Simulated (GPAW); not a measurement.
# Local fields in the dielectric function of CdF2 (Fm-3m), part 2 of 2

Aim: the dielectric function of CdF2 (Fm-3m), with and without local fields.

GPAW 26.7.0; PBE and many-body steps on it, plane waves.

So far. Step 4 (ALDA response): The static value is 2.69. Step 5 (RPA response, local-field cutoff (10×10×10 mesh, 52 …): The static value is 2.73.

## Step 6: RPA response, fewer bands (10×10×10 mesh, 15 bands, screening to 50 eV, broadening 0.2 eV)

Level of this step: linear response, RPA, on PBE, plane waves, PAW (GPAW).

The input, run.py:

```python
import json
import numpy as np
from gpaw.mpi import world
from gpaw.response.df import DielectricFunction

df = DielectricFunction('full.gpw',
    ecut=50,
    nbands=15,
    eta=0.2,
    frequencies={'type': 'nonlinear', 'domega0': 0.05, 'omega2': 10.0},
    intraband=False,
    txt='df.txt')
res = {'optical': {}, 'eels': []}
for d in 'x':
    y0, y = df.get_dielectric_function(direction=d, xc='RPA', filename=None)
    res['optical'][d] = [y0.real, y0.imag, y.real, y.imag]
res['w'] = df.get_frequencies()
for q_c in []:
    res['eels'].append(df.get_eels_spectrum(q_c=q_c, xc='RPA', filename=None))

if world.rank == 0:
    with open('result.json', 'w') as f:
        json.dump(res, f, default=lambda x: x.tolist())
```

The run is started by

```
mpirun -n 4 gpaw python run.py
```

Numbers of over 12 decimals in the logs are rounded to 6 here.

Log:

```text
Using integrator: PointIntegrator
NonLinearFrequencyDescriptor(from 0.000 to 33.610 eV, 282 points)
Nonperiodic BCs:  [False False False]
Using integrator: PointIntegrator
NonLinearFrequencyDescriptor(from 0.000 to 33.610 eV, 282 points)
Nonperiodic BCs:  [False False False]

Calculating chi0 body with:
    Ground state adapter containing:
    Number of spins: 1
    Number of kpoints: 1000
    Number of irreducible kpoints: 47
    Number of completely occupied states: 13
    Number of partially occupied states: 13
    Occupied states memory: 2.7421875 M / cpu

[...]
Ground state adapter containing:
    Number of spins: 1
    Number of kpoints: 1000
    Number of irreducible kpoints: 47
    Number of completely occupied states: 13
    Number of partially occupied states: 13
    Occupied states memory: 2.7421875 M / cpu

    Linear response parametrization:
    Number of frequency points: 282
    Planewave cutoff: 50.0
    Number of bands: 15
    Number of planewaves: 27
    Broadening (eta): 0.2
Integrating chi0 head and wings.

Symmetries of q_c:
    Direct symmetries (Uq -> q): 48
    Indirect symmetries (TUq -> q): 0
In total 48 allowed symmetries.

  [... matrices ...]
47 groups of equivalent kpoints. 95.3% reduction.

Integral kind: spectral function wings
```

Wall time 4.4 s (4 MPI ranks of Arm Neoverse V1, shared host); peak memory 1 GiB; 17 s of CPU time.

Numbers from this step:

| Item | Value |
| --- | --- |
| ε at zero frequency | 1.982 |
| the same without local fields | 1.993 |

## Step 7: RPA response, scissors (10×10×10 mesh, 52 bands, screening to 50 eV, broadening 0.2 eV)

run.py: that of step 6 with these lines changed.

```diff
@@ -7,3 +7,3 @@
     ecut=50,
-    nbands=15,
+    nbands=52,
     eta=0.2,
@@ -11,2 +11,3 @@
     intraband=False,
+    eshift=1.0,
     txt='df.txt')
```

The run is started by

```
mpirun -n 4 gpaw python run.py
```

Log:

```text
Using integrator: PointIntegrator
NonLinearFrequencyDescriptor(from 0.000 to 79.160 eV, 371 points)
Nonperiodic BCs:  [False False False]
Using integrator: PointIntegrator
NonLinearFrequencyDescriptor(from 0.000 to 79.160 eV, 371 points)
Nonperiodic BCs:  [False False False]

Calculating chi0 body with:
    Ground state adapter containing:
    Number of spins: 1
    Number of kpoints: 1000
    Number of irreducible kpoints: 47
    Number of completely occupied states: 13
    Number of partially occupied states: 13
    Occupied states memory: 2.7421875 M / cpu

[...]
Ground state adapter containing:
    Number of spins: 1
    Number of kpoints: 1000
    Number of irreducible kpoints: 47
    Number of completely occupied states: 13
    Number of partially occupied states: 13
    Occupied states memory: 2.7421875 M / cpu

    Linear response parametrization:
    Number of frequency points: 371
    Planewave cutoff: 50.0
    Number of bands: 52
    Number of planewaves: 27
    Broadening (eta): 0.2
Integrating chi0 head and wings.

Symmetries of q_c:
    Direct symmetries (Uq -> q): 48
    Indirect symmetries (TUq -> q): 0
In total 48 allowed symmetries.

  [... matrices ...]
47 groups of equivalent kpoints. 95.3% reduction.

Integral kind: spectral function wings
```

Run time: 7.5 s. Hardware: 4 MPI ranks; peak memory 1.1 GiB.

This step gave:

| Item | Value |
| --- | --- |
| ε at zero frequency | 2.507 |
| the same without local fields | 2.578 |

The static value is 2.51.

The ε₂ has structure finer than the step of the table below, so its rows give means over 1 eV, whole bins alone (the curve runs from 0 to 39.8 eV). Peaks (eV: height): xx, no local fields 11.4: 2.42, 13.4: 2.16, 14.8: 2.63, 21.8: 1.20; xx, local fields 7.4: 1.35, 11.4: 2.41, 13.4: 2.00, 14.8: 2.34, 21.8: 1.03.

RPA, broadening 0.2 eV. The ε₂ by photon energy; means over each step:

| photon energy (eV) | xx, no local fields | xx, local fields |
| --- | --- | --- |
| 1 | 0.00615 | 0.00604 |
| 2 | 0.0139 | 0.0137 |
| 3 | 0.0267 | 0.0264 |
| 4 | 0.0631 | 0.0627 |
| 5 | 0.382 | 0.381 |
| 6 | 0.988 | 0.989 |
| 7 | 1.22 | 1.22 |
| 8 | 1.26 | 1.26 |
| 9 | 1.16 | 1.15 |
| 10 | 1.27 | 1.25 |
| 11 | 2.04 | 2.03 |
| 12 | 1.58 | 1.55 |
| 13 | 1.70 | 1.58 |
| 14 | 2.00 | 1.75 |
| 15 | 2.46 | 2.18 |
| 16 | 1.70 | 1.51 |
| 17 | 1.12 | 1.000 |
| 18 | 0.967 | 0.765 |
| 19 | 1.01 | 0.864 |
| 20 | 0.788 | 0.780 |
| 21 | 0.900 | 0.797 |
| 22 | 1.11 | 0.967 |
| 23 | 0.941 | 0.834 |
| 24 | 0.921 | 0.808 |
| 25 | 0.955 | 0.904 |
| 26 | 0.764 | 0.712 |
| 27 | 0.888 | 0.821 |
| 28 | 0.731 | 0.696 |
| 29 | 0.578 | 0.555 |
| 30 | 0.459 | 0.450 |
| 31 | 0.380 | 0.380 |
| 32 | 0.345 | 0.328 |
| 33 | 0.377 | 0.351 |
| 34 | 0.386 | 0.360 |
| 35 | 0.417 | 0.367 |
| 36 | 0.584 | 0.505 |
| 37 | 0.543 | 0.512 |
| 38 | 0.361 | 0.343 |
| 39 | 0.296 | 0.253 |

## Step 8: RPA response, no empty band (10×10×10 mesh, 13 bands, screening to 30 eV, broadening 0.2 eV)

run.py: that of step 7 with these lines changed.

```diff
@@ -6,4 +6,4 @@
 df = DielectricFunction('full.gpw',
-    ecut=50,
-    nbands=52,
+    ecut=30,
+    nbands=13,
     eta=0.2,
@@ -11,3 +11,2 @@
     intraband=False,
-    eshift=1.0,
     txt='df.txt')
```

The run is started by

```
mpirun -n 4 gpaw python run.py
```

Log:

```text
Using integrator: PointIntegrator
NonLinearFrequencyDescriptor(from 0.000 to 20.892 eV, 225 points)
Nonperiodic BCs:  [False False False]
Using integrator: PointIntegrator
NonLinearFrequencyDescriptor(from 0.000 to 20.892 eV, 225 points)
Nonperiodic BCs:  [False False False]

Calculating chi0 body with:
    Ground state adapter containing:
    Number of spins: 1
    Number of kpoints: 1000
    Number of irreducible kpoints: 47
    Number of completely occupied states: 13
    Number of partially occupied states: 13
    Occupied states memory: 2.7421875 M / cpu

[...]
Ground state adapter containing:
    Number of spins: 1
    Number of kpoints: 1000
    Number of irreducible kpoints: 47
    Number of completely occupied states: 13
    Number of partially occupied states: 13
    Occupied states memory: 2.7421875 M / cpu

    Linear response parametrization:
    Number of frequency points: 225
    Planewave cutoff: 30.0
    Number of bands: 13
    Number of planewaves: 15
    Broadening (eta): 0.2
Integrating chi0 head and wings.

Symmetries of q_c:
    Direct symmetries (Uq -> q): 48
    Indirect symmetries (TUq -> q): 0
In total 48 allowed symmetries.

  [... matrices ...]
47 groups of equivalent kpoints. 95.3% reduction.

Integral kind: spectral function wings
```

The job ended after 4.1 s (4 MPI ranks; peak memory 0.6 GiB; 16 s of CPU time).

This step gave:

| Property | Result |
| --- | --- |
| ε at zero frequency | 1 |
| the same without local fields | 1 |

The run ended normally, though the input holds a fault or crude settings.

The fault put into this input: no empty band.

## Step 9: The runs together

Times are wall times on 4 MPI ranks of Arm Neoverse V1, shared host, good to a factor of about two.

| run | ε(0) | without local fields | time |
| --- | --- | --- | --- |
| RPA response | 2.65 | 2.73 | 40 s |
| ALDA response | 2.69 | 2.73 | 12 s |
| RPA response, local-field cutoff (10×10×10 mesh, 52 bands, screening to 15 eV, broadening 0.2 eV) | 2.73 | 2.73 | 11 s |
| RPA response, fewer bands (10×10×10 mesh, 15 bands, screening to 50 eV, broadening 0.2 eV) | 1.98 | 1.99 | 4.4 s |
| RPA response, scissors (10×10×10 mesh, 52 bands, screening to 50 eV, broadening 0.2 eV) | 2.51 | 2.58 | 7.5 s |

## Step 10: Results

| Quantity | Value |
| --- | --- |
| RPA response | ε(0) 2.65 |
| ALDA response | ε(0) 2.69 |
| RPA response, local-field cutoff (10×10×10 mesh, 52 bands, screening to 15 eV, broadening 0.2 eV) | ε(0) 2.73 |
| RPA response, fewer bands (10×10×10 mesh, 15 bands, screening to 50 eV, broadening 0.2 eV) | ε(0) 1.98 |
| RPA response, scissors (10×10×10 mesh, 52 bands, screening to 50 eV, broadening 0.2 eV) | ε(0) 2.51 |

In the optical limit the electronic ε(0) is 2.65, against 2.73 without local fields. ALDA response: ε(0) = 2.69. RPA response, local-field cutoff (10×10×10 mesh, 52 bands, screening to 15 eV, broadening 0.2 eV): ε(0) = 2.73. RPA response, fewer bands (10×10×10 mesh, 15 bands, screening to 50 eV, broadening 0.2 eV): ε(0) = 1.98. RPA response, scissors (10×10×10 mesh, 52 bands, screening to 50 eV, broadening 0.2 eV): ε(0) = 2.51. ε(0) converges slowly with a Γ-centred mesh, and this one is not shown settled. Unless a shift is named, the levels are those of the density functional, and only a kernel with a long-range part can bind an exciton.

[Paths, hosts, dates, memory and timing lines, banners, echoed tables and standing remarks are left out of the program output.]

[Logs are printed without paths, hosts, clocks, repeated set-up lines and the standing remarks that a program may print on its own settings, such as how far it seeks lower states.]

[Runs of the session that timed out or met a known fault of the program may be left out.]

[Hosts, paths, dates, database ids (printed as entryN), source tags and the programs' standing remarks are cut or masked in the printed files.]
